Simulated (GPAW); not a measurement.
**Quasiparticle gap of Rb2O (R-3m) in GPAW**

How does a plane-wave GW calculation on Rb2O (R-3m) run from the first input to the gap?

Program: GPAW 26.7.0. Level of theory: LDA and many-body steps on it, plane waves. Results are calculated unless marked as measured.

**1. The structure**

The structure is trigonal, space group R-3m (No. 166). The conventional cell has a = 4.325 Å, b = 4.325 Å, c = 17.817 Å, α = 90.00°, β = 90.00°, γ = 120.00°. Nearest to Rb lie 3 O at 2.80 Å. Nearest to O lie 6 Rb at 2.80 Å. Farther neighbours and most contacts between anions are not listed.

The cell and positions are those that the Materials Project relaxed with its own functionals (PBE, PBE+U or r2SCAN), kept fixed.

**2. Ground state**

This step: GPAW 26.7.0; DFT, LDA, plane waves, PAW.

The ground-state density comes first.

File run.py:

```python
import json
import numpy as np
from gpaw.mpi import world
from ase import Atoms
from gpaw import GPAW, PW, FermiDirac

atoms = Atoms(['Rb', 'Rb', 'O'],
    cell=[[2.1624878425, 1.2485129380, 5.9389876522],
      [-2.1624878425, 1.2485129380, 5.9389876522],
      [0.0000000000, -2.4970258760, 5.9389876522]],
    scaled_positions=[[0.2618010000, 0.2618010000, 0.2618010000],
      [0.7381990000, 0.7381990000, 0.7381990000],
      [0.0000000000, 0.0000000000, 0.0000000000]],
    pbc=(True, True, True))
calc = GPAW(mode=PW(600),
    xc='LDA',
    kpts={'size': (6, 6, 6), 'gamma': True},
    occupations=FermiDirac(0.001),
    nbands=-7,
    convergence={'density': 1e-6, 'bands': -3},
    maxiter=100,
    txt='gs.txt')
atoms.calc = calc
res = {'energy': atoms.get_potential_energy()}
kpts = calc.get_ibz_k_points()
res['kpts'] = kpts
res['eigenvalues'] = [calc.get_eigenvalues(kpt=k) for k in range(len(kpts))]
res['n_electrons'] = calc.get_number_of_electrons()
calc.write('gs.gpw')

if world.rank == 0:
    with open('result.json', 'w') as f:
        json.dump(res, f, default=lambda x: x.tolist())
```

On the command line:

```bash
$ mpirun -n 4 gpaw python run.py
```

Numbers of over 12 decimals in the logs are rounded to 6 here.

What it wrote:

```text
__  _  _
 | _ |_)|_||  |
 |__||  | ||/\| - 26.7.0

Input parameters:
  mode=PW(ecut=600.0),
  convergence={'density': 1e-06, 'bands': -3},
  kpts=MonkhorstPack(size=(6, 6, 6), gamma=True),
  maxiter=100,
  nbands=-7,
  occupations=Occupations(name='fermi-dirac', width=0.001, fixmagmom=False),
  xc=XC(name='LDA')
  [... matrices ...]
Diagonalizing LCAO Hamiltonian
Converting LCAO to pw mode

       Rb

       Rb

       O

Atoms  # Å, Bohr magnetons
|   | symbol |         x |         y |         z |    initial magnetic moments |
| 0 |     Rb | -0.000000 | -0.000000 |  4.664499 | ( 0.0000,  0.0000,  0.0000) |
| 1 |     Rb | -0.000000 |  0.000000 | 13.152464 | ( 0.0000,  0.0000,  0.0000) |
| 2 |      O |  0.000000 |  0.000000 |  0.000000 | ( 0.0000,  0.0000,  0.0000) |

Unit cell  # Å
| periodic |         x |         y |        z |  lengths |    angles |
|      yes |  2.162488 |  1.248513 | 5.938988 | 6.442570 | 39.224876 |
|      yes | -2.162488 |  1.248513 | 5.938988 | 6.442570 | 39.224876 |
|      yes |  0.000000 | -2.497026 | 5.938988 | 6.442570 | 39.224876 |

Number of symmetries: 12
Symmetry operations  # r_c * U_cc + t_c -> r_c
|    | kind |            matrix            |
|  0 |  E   |  1, 0, 0,  0, 1, 0,  0, 0, 1 |
|  1 |  σ   |  1, 0, 0,  0, 0, 1,  0, 1, 0 |
|  2 |  σ   |  0, 1, 0,  1, 0, 0,  0, 0, 1 |
|  3 |  C3  |  0, 1, 0,  0, 0, 1,  1, 0, 0 |
|  4 |  C3  |  0, 0, 1,  1, 0, 0,  0, 1, 0 |
|  5 |  σ   |  0, 0, 1,  0, 1, 0,  1, 0, 0 |
|  6 |  C2  |  0, 0,-1,  0,-1, 0, -1, 0, 0 |
|  7 |  S6  |  0, 0,-1, -1, 0, 0,  0,-1, 0 |
|  8 |  S6  |  0,-1, 0,  0, 0,-1, -1, 0, 0 |
|  9 |  C2  |  0,-1, 0, -1, 0, 0,  0, 0,-1 |
| 10 |  C2  | -1, 0, 0,  0, 0,-1,  0,-1, 0 |
| 11 |  i   | -1, 0, 0,  0,-1, 0,  0, 0,-1 |

BZ-sampling:
  Number of BZ points: 216
  Number of IBZ points: 32

  Monkhorst-Pack size: [6, 6, 6]
  Monkhorst-Pack shift: [0.083333, 0.083333, 0.083333]

K-points  # in reciprocal-cell coordinates
|     |                                coordinates |     weight |
|   0 | (  0.00000000,   0.00000000,   0.00000000) | 0.00462963 |
|   1 | (  0.16666667,   0.00000000,  -0.16666667) | 0.02777778 |
|   2 | (  0.16666667,   0.00000000,   0.00000000) | 0.02777778 |
|   3 | (  0.16666667,   0.16666667,  -0.16666667) | 0.02777778 |
|   4 | (  0.16666667,   0.16666667,   0.00000000) | 0.02777778 |
|   5 | (  0.16666667,   0.16666667,   0.16666667) | 0.00925926 |
|   6 | (  0.33333333,  -0.16666667,  -0.16666667) | 0.02777778 |
|   7 | (  0.33333333,   0.00000000,  -0.33333333) | 0.02777778 |
|   8 | (  0.33333333,   0.00000000,  -0.16666667) | 0.05555556 |
|   9 | (  0.33333333,   0.00000000,   0.00000000) | 0.02777778 |
| ... |                                            |            |
|  31 | (  0.50000000,   0.50000000,   0.50000000) | 0.00462963 |

Plane wave coefficients: 3228
Cutoff: 600.0 eV

Spin-components: 1 (collinear spins)
Bands:           19
Projectors:      15
Spin-degeneracy: 2
Datatype:        complex128

  Storage: CPU
  Wave functions: 31_333_888 bytes (7_833_472 per core)
  Projectors: 36_281_344 bytes (9_070_336 per core)
  [... matrices ...]
Parallelization:
  kpt:    4
  domain: 1
  band:   1

Density:
  Valence electrons: 24.0
  Components: 1
  Grid points: [40 40 40]
  Charge: 0.0  # |e|

Potential:
  Grid points: [40 40 40]

species:
  Rb:
    name:    Rubidium
    Z:       37.0
    valence: 9
    core:    28
    charge:  0.0  # [|e|]
    compensation charges:
      type: gauss
      rc: 0.38  # [Å]
      lmax: 2
    cutoffs:
      filter: 2.43  # [Å]
      core: 1.99  # [Å]
    projectors
    | kind |    occ | energy [eV] | rcut [Å] |
    |   4s |  2.000 |     -31.956 |    1.376 |
    |   5s |  1.000 |      -2.362 |    1.376 |
    |   4p |  6.000 |     -16.035 |    1.270 |
    |    p |        |      11.177 |    1.270 |
    |    d |        |       0.000 |    1.217 |

    Using partial waves for Rb as LCAO basis

  O:
    name:    Oxygen
    Z:       8.0
    valence: 6
    core:    2
    charge:  0.0  # [|e|]
    compensation charges:
      type: gauss
      rc: 0.21  # [Å]
      lmax: 2
    cutoffs:
      filter: 1.17  # [Å]
      core: 0.83  # [Å]
    projectors
    | kind |    occ | energy [eV] | rcut [Å] |
    |   2s |  2.000 |     -23.752 |    0.688 |
    |   2p |  4.000 |      -9.195 |    0.598 |
    |    s |        |       3.459 |    0.688 |
    |    p |        |      18.016 |    0.598 |
    |    d |        |       0.000 |    0.619 |

    Using partial waves for O as LCAO basis

Reference energy: -164041.421489  # eV

eigensolver:
  PPCG
  Converge bands: -3
  niter=2

density mixing:
  MSR1-Mixer
  Pratt-step length: 0.05
  Maximum mixing coefficient: 0.75
  Old densities: 10
  SVD Regularization: 0.005
  Good broyden scale: 1.0
  Trust region scale: 1.0
  Backstep threshold: 4.0
  History deletion threshold: 6.0
  Fourier metric: weight=20.0, sigma=0.015

occupation numbers:
  Fermi-Dirac:
    width: 0.0010  # eV

poisson solver:
  ecut: 4800.0  # eV

xc functional:
  name: None

Initialization done in: 1.116 s

convergence criteria:
- Maximum integral of absolute [dens]ity change: 1e-06 electrons / valence electron
- Maximum [total energy] change in last 3 cyles: 0.0005 eV / valence electron
- Maximum integral of absolute [eigenst]ate change: 4e-08 eV^2 / valence electron
maximum number of iterations: 100

SCF iterations
|iter     |     time |      energy | eigst |  dens |
|iter:   1|  |  -14.859338 | +1.53 |       |
|iter:   2|  |  -13.689052 | +0.22 | -0.94 |
|iter:   3|  |  -11.196140 | -0.57 | -0.99 |
|iter:   4|  |  -10.975598 | -1.39 | -1.29 |
|iter:   5|  |  -10.988332 | -1.59 | -1.53 |
|iter:   6|  |  -10.909458 | -1.77 | -1.61 |
|iter:   7|  |  -10.895912 | -3.10 | -1.99 |
|iter:   8|  |  -10.894503 | -3.56 | -2.47 |
|iter:   9|  |  -10.894513c| -5.88 | -3.61 |
|iter:  10|  |  -10.894509c| -6.13 | -3.70 |
|iter:  11|  |  -10.894509c| -7.71c| -4.65 |
|iter:  12|  |  -10.894509c| -8.08c| -5.34 |
|iter:  13|  |  -10.894509c| -8.67c| -5.62 |
|iter:  14|  |  -10.894509c| -9.46c| -6.12c|

Converged in 14 steps
SCF loop duration: 17.936 s (1.281 s/step)
Energy contributions relative to reference atoms: (reference = -164041.421489)
  [... matrices ...]
Energy contributions:
  Kinetic:           7.017110
  Coulomb:          -4.303136
  Zero:              0.099511
  External:          0.000000
  Xc:              -13.707993
  Entropy:          -0.000000
  Spinorbit:         0.000000
  ----------------------------
  Free energy:     -10.894509
  Extrapolated:    -10.894509

dipole moment: (0.000000, -0.000000, -50.060225)  # |e|*Ang

Fermi level: 2.570
Eigenvalues  # (at kpt = [0.000, 0.000, 0.000])
| band index |      eig [eV] | occ [0-2] |
|          0 |       -24.088 |     2.000 |
|        ... |               |           |
|          4 |        -8.074 |     2.000 |
|          5 |        -8.074 |     2.000 |
|          6 |        -7.849 |     2.000 |
|          7 |        -7.849 |     2.000 |
|          8 |        -7.843 |     2.000 |
|          9 |         1.538 |     2.000 |
|         10 |         1.951 |     2.000 |
|         11 |         1.951 |     2.000 |
|         12 |         2.648 |     0.000 |
|         13 |         6.768 |     0.000 |
|         14 |         7.913 |     0.000 |
|         15 |         7.913 |     0.000 |
|         16 |         9.135 |     0.000 |
|         17 |         9.403 |     0.000 |
|         18 |         9.403 |     0.000 |

Gap: 0.345 eV
Transition (v -> c):
  (s=0, k=28, n=11, [0.50, 0.50, 0.00]) -> (s=0, k=0, n=12, [0.00, 0.00, 0.00])
Direct/indirect transitions are different
Direct gap: 0.697 eV
Transition at: (s=0, k=0, n=11, [0.00, 0.00, 0.00])
# Writing to gs.gpw (mode='')
  [... matrices ...]
```

Run time: 21 s. Hardware: 4 MPI ranks of Arm Neoverse V2, shared host; peak memory 0.91 GiB.

Numbers from this step:

* total energy: -10.89 eV
* gap: 0.3449 eV
* k of the valence top: 0.5, 0.5, 0
* k of the conduction bottom: 0, 0, 0
* least direct gap: 0.6973 eV

The gap is indirect, with the least direct gap 0.35 eV higher.

**3. Empty states on the mesh, 4×4×4 mesh, 228 bands**

The sums over transitions need many empty states on a uniform mesh; this step solves for them.

File run.py:

```python
import json
import numpy as np
from gpaw.mpi import world
from gpaw import GPAW

calc = GPAW('gs.gpw').fixed_density(kpts={'size': (4, 4, 4), 'gamma': True},
    nbands=266,
    convergence={'bands': 228},
    txt='nscf.txt')
calc.write('full.gpw', mode='all')
res = {}
kpts = calc.get_ibz_k_points()
res['kpts'] = kpts
res['eigenvalues'] = [calc.get_eigenvalues(kpt=k) for k in range(len(kpts))]
res['n_electrons'] = calc.get_number_of_electrons()

if world.rank == 0:
    with open('result.json', 'w') as f:
        json.dump(res, f, default=lambda x: x.tolist())
```

On the command line:

```bash
$ mpirun -n 4 gpaw python run.py
```

What it wrote:

```text
Diagonalizing LCAO Hamiltonian
Converting LCAO to pw mode
convergence criteria:
- Maximum integral of absolute [eigenst]ate change: 4e-08 eV^2 / valence electron
maximum number of iterations: 100

SCF iterations
|iter     |     time |      energy | eigst |  dens |
|iter:   1|  |             | +4.64 |       |
|iter:   2|  |             | +3.45 |       |
|iter:   3|  |             | +2.35 |       |
[...]
|iter:  14|  |             | -7.01 |       |
|iter:  15|  |             | -7.35 |       |
|iter:  16|  |             | -7.75c|       |
SCF steps: 16
  __  _  _
 | _ |_)|_||  |
 |__||  | ||/\| - 26.7.0

Input parameters:
  mode=PW(ecut=600.0),
  convergence={'bands': 228},
  gpts=array([40, 40, 40]),
  kpts=MonkhorstPack(size=(4, 4, 4), gamma=True),
  maxiter=100,
  nbands=266,
  occupations=Occupations(name='fermi-dirac', width=0.001, fixmagmom=False),
  parallel={},
  xc=XC(name='LDA')
# Writing to full.gpw (mode='all')
  [... matrices ...]

timing:  # [seconds]
  Total: 0.072  # ━━━━━━━━━━━━━━━━━━━━━━━━━━━━━━━━━━━━━━━━━━━━━━━━━━━━━━━━━━━
```

Elapsed: 2.8 min, on 4 MPI ranks; peak memory 1.3 GiB.

Numbers from this step:

* gap: 0.3449 eV
* k of the valence top: 0.5, 0.5, 0
* k of the conduction bottom: 0, 0, 0
* least direct gap: 0.6973 eV
* k points computed: 13
* lowest point of the top converged band, above the valence top: 91.6654 eV

On this mesh the gap is 0.345 eV.

**4. Screening and self-energy, 4×4×4 mesh, 101 bands, screening to 60 eV**

G0W0 replaces the xc potential by the self-energy, built once from these orbitals. Only a window of levels is corrected, while the sums run over the empty bands that the input names.

This step: G0W0 on LDA, plane waves, PAW.

File run.py:

```python
import json
import numpy as np
from gpaw.mpi import world
from gpaw.response.g0w0 import G0W0

gw = G0W0('full.gpw',
    filename='gw',
    kpts=[0, 10],
    bands=(10, 14),
    ecut=60,
    nbands=101,
    integrate_gamma='WS',
    ppa=True)
gw.calculate()
res = {mode: {k: v for k, v in r.items() if k != 'sigma_eskwn'}
       for mode, r in gw.all_results.items()}

if world.rank == 0:
    with open('result.json', 'w') as f:
        json.dump(res, f, default=lambda x: x.tolist())
```

On the command line:

```bash
$ mpirun -n 4 gpaw python run.py
```

What it wrote:

```text
Using integrator: PointIntegrator
FrequencyGridDescriptor(from 0.000+0.000j to 0.000+27.211j eV, 2 points)
Nonperiodic BCs:  [False False False]
Using integrator: PointIntegrator
FrequencyGridDescriptor(from 0.000+0.000j to 0.000+27.211j eV, 2 points)
Nonperiodic BCs:  [False False False]
  ___  _ _ _
 |   || | | |
 | | || | | |
 |__ ||_____|
 |___|

BZ k-points: Symmetries present (total): 12

  [... matrices ...]
64 k-points: 4 x 4 x 4 Monkhorst-Pack grid + [1/8,1/8,1/8]
13 k-points in the irreducible part of the Brillouin zone
       k-points in crystal coordinates                weights
   0:     0.00000000    0.00000000    0.00000000          1/64
   1:     0.25000000    0.00000000   -0.25000000          6/64
   2:     0.25000000    0.00000000    0.00000000          6/64
   3:     0.25000000    0.25000000   -0.25000000          6/64
   4:     0.25000000    0.25000000    0.00000000          6/64
   5:     0.25000000    0.25000000    0.25000000          2/64
   6:     0.50000000    0.00000000    0.00000000          3/64
   7:     0.50000000    0.25000000   -0.25000000          6/64
   8:     0.50000000    0.25000000    0.00000000         12/64
   9:     0.50000000    0.25000000    0.25000000          6/64
          ...
  12:     0.50000000    0.50000000    0.50000000          1/64

Distributing spins, k-points and bands (1 x 2 x 4) over 4 processes
Number of blocks: 1

Quasi particle states:
k-points (IBZ indices): [0, 10]
Band range: (10, 14)
  [... matrices ...]
Computational parameters:
Plane wave cut-off: 60 eV
Number of bands: 101
Coulomb cutoff: None
Broadening: 0.1 eV

fxc modes: GW
Kernel: RPA
Using Godby-Needs plasmon-pole approximation:
  Fitting energy: i*E0, E0 = 1.000 Hartree
Summing all q:

Calculating screened Coulomb potential
No Coulomb truncation
FrequencyGridDescriptor(from 0.000+0.000j to 0.000+27.211j eV, 2 points)
Removing empty qpoint cache files...

Calculating chi0 body with:
    Ground state adapter containing:
    Number of spins: 1
    Number of kpoints: 64
    Number of irreducible kpoints: 13
    Number of completely occupied states: 12
    Number of partially occupied states: 12
    Occupied states memory: 11.71875 M / cpu

    Linear response parametrization:
    q_c: [0.0, 0.0, 0.0]
    Number of frequency points: 2
    Planewave cutoff: 60.0
    Number of bands: 101
    Number of planewaves: 103
    Broadening (eta): 1e-06
    comm.size: 4
    kncomm.size: 4
    blockcomm.size: 1

    Memory estimate of potentially large arrays:
        chi0_wGG: 0.323761 M / cpu
Integrating chi0 body.

Symmetries of q_c:
    Direct symmetries (Uq -> q): 12
    Indirect symmetries (TUq -> q): 0
In total 12 allowed symmetries.

  [... matrices ...]
13 groups of equivalent kpoints. 79.6875% reduction.

Integral kind: response function
Integrating chi0 head and wings.

Symmetries of q_c:
    Direct symmetries (Uq -> q): 12
    Indirect symmetries (TUq -> q): 0
In total 12 allowed symmetries.

  [... matrices ...]
13 groups of equivalent kpoints. 79.6875% reduction.

Integral kind: response function wings

Calculating chi0 body with:
    Ground state adapter containing:
    Number of spins: 1
    Number of kpoints: 64
    Number of irreducible kpoints: 13
    Number of completely occupied states: 12
    Number of partially occupied states: 12
    Occupied states memory: 11.71875 M / cpu

    Linear response parametrization:
[... the further q-points ...]

Results:
f:      Occupation numbers
eps:     KS-eigenvalues [eV]
vxc:     KS vxc [eV]
exx:     Exact exchange [eV]
sigma:   Self-energies [eV]
dsigma:  Self-energy derivatives
Z:       Renormalization factors
qp:      QP-energies [eV]

k-point 0 (0): (0.000, 0.000, 0.000)                GW
band       f     eps     vxc     exx   sigma  dsigma       Z      qp
                                                                   GW
  10   1.000   1.951 -17.983 -22.780   4.697  -0.383   0.723   1.878
  11   1.000   1.951 -17.983 -22.780   4.697  -0.383   0.723   1.878
  12   0.000   2.648  -7.441  -4.048  -2.906  -0.195   0.837   3.055
  13   0.000   6.768 -11.490  -7.089  -3.014  -0.219   0.821   7.906

k-point 1 (10): (0.500, 0.500, 0.000)                GW
band       f     eps     vxc     exx   sigma  dsigma       Z      qp
                                                                   GW
  10   1.000   2.196 -18.678 -23.537   4.795  -0.379   0.725   2.149
  11   1.000   2.304 -18.812 -23.491   4.608  -0.375   0.727   2.251
  12   0.000   4.882  -6.969  -3.054  -3.277  -0.192   0.839   5.417
  13   0.000   5.742 -10.444  -6.376  -2.909  -0.238   0.808   6.678
```

The job ended after 2.4 min (4 MPI ranks; peak memory 2.1 GiB).

This step gave:

```
G0W0 gap on the points computed              : 0.8040 eV
least direct G0W0 gap on the computed points : 1.177 eV
Z at the valence top                         : 0.7272
Z at the conduction bottom                   : 0.8367
starting gap on the mesh                     : 0.3449 eV
k of the valence top                         : 0.5, 0.5, 0
k of the conduction bottom                   : 0, 0, 0
```

The gap on the mesh goes from 0.34 eV to 0.80 eV, a correction of +0.46 eV.

Limits: finite bands, cutoff and mesh; no spin-orbit coupling. v1 is the top filled band, c1 the lowest empty one. Levels before and after the correction, in eV, zero at the valence-band top of each column:

|  | conduction bottom | valence top |
| --- | --- | --- |
| Kohn-Sham | 0.34 | 0.00 |
| G0W0 | 0.80 | 0.00 |

|  | level | energy (eV) |
| --- | --- | --- |
| Kohn-Sham | Γ v2-v1 | -0.352 |
| Kohn-Sham | Γ c1 | 0.345 |
| Kohn-Sham | Γ c2 | 4.464 |
| Kohn-Sham | (0.5 0.5 0) v2 | -0.108 |
| Kohn-Sham | (0.5 0.5 0) v1 | 0.000 |
| Kohn-Sham | (0.5 0.5 0) c1 | 2.578 |
| Kohn-Sham | (0.5 0.5 0) c2 | 3.438 |
| G0W0 | Γ v2-v1 | -0.373 |
| G0W0 | Γ c1 | 0.804 |
| G0W0 | Γ c2 | 5.655 |
| G0W0 | (0.5 0.5 0) v2 | -0.102 |
| G0W0 | (0.5 0.5 0) v1 | 0.000 |
| G0W0 | (0.5 0.5 0) c1 | 3.165 |
| G0W0 | (0.5 0.5 0) c2 | 4.427 |

**5. Where the time went**

Times are wall times on 4 MPI ranks of Arm Neoverse V2, shared host, good to a factor of about two.

| step | time | share | memory (GiB) |
| --- | --- | --- | --- |
| ground state | 21 s | 6 % | 0.91 |
| empty states on the mesh | 2.8 min | 50 % | 1.3 |
| screening and self-energy | 2.4 min | 43 % | 2.1 |

**6. What came out**

```json
{
 "LDA gap": "0.34 eV, indirect",
 "G0W0 gap on the mesh": "0.80 eV",
 "GW settings": "4×4×4 mesh, 101 bands, screening to 60 eV, Godby-Needs plasmon pole",
 "known limits": "not at the basis limit; no spin-orbit coupling"
}
```

What this shows: G0W0 moves the gap on the mesh from 0.34 eV to 0.80 eV (+0.46 eV), with Z of 0.73 and 0.84 at the edges. Only 2 of the mesh's irreducible points were corrected, so a valley elsewhere could overtake. Bands and cutoff are finite, so the gap is not at the basis limit. The miss can reach some tenths of an eV and take either sign; the mesh is an error of its own. These stock PAW sets were not made for GW. In the G0W0 run levels were corrected at 2 k points alone, so a gap called «on the mesh» is the least over those, and an edge elsewhere would be missed. The many-body steps are scalar-relativistic: spin-orbit coupling is not in them.

[Paths, hosts, dates, memory and timing lines, banners, echoed tables and standing remarks are left out of the program output.]

[Logs are printed without paths, hosts, clocks, repeated set-up lines and the standing remarks that a program may print on its own settings, such as how far it seeks lower states.]

[Runs of the session that timed out or met a known fault of the program may be left out.]

[Hosts, paths, dates, database ids (printed as entryN), source tags and the programs' standing remarks are cut or masked in the printed files.]
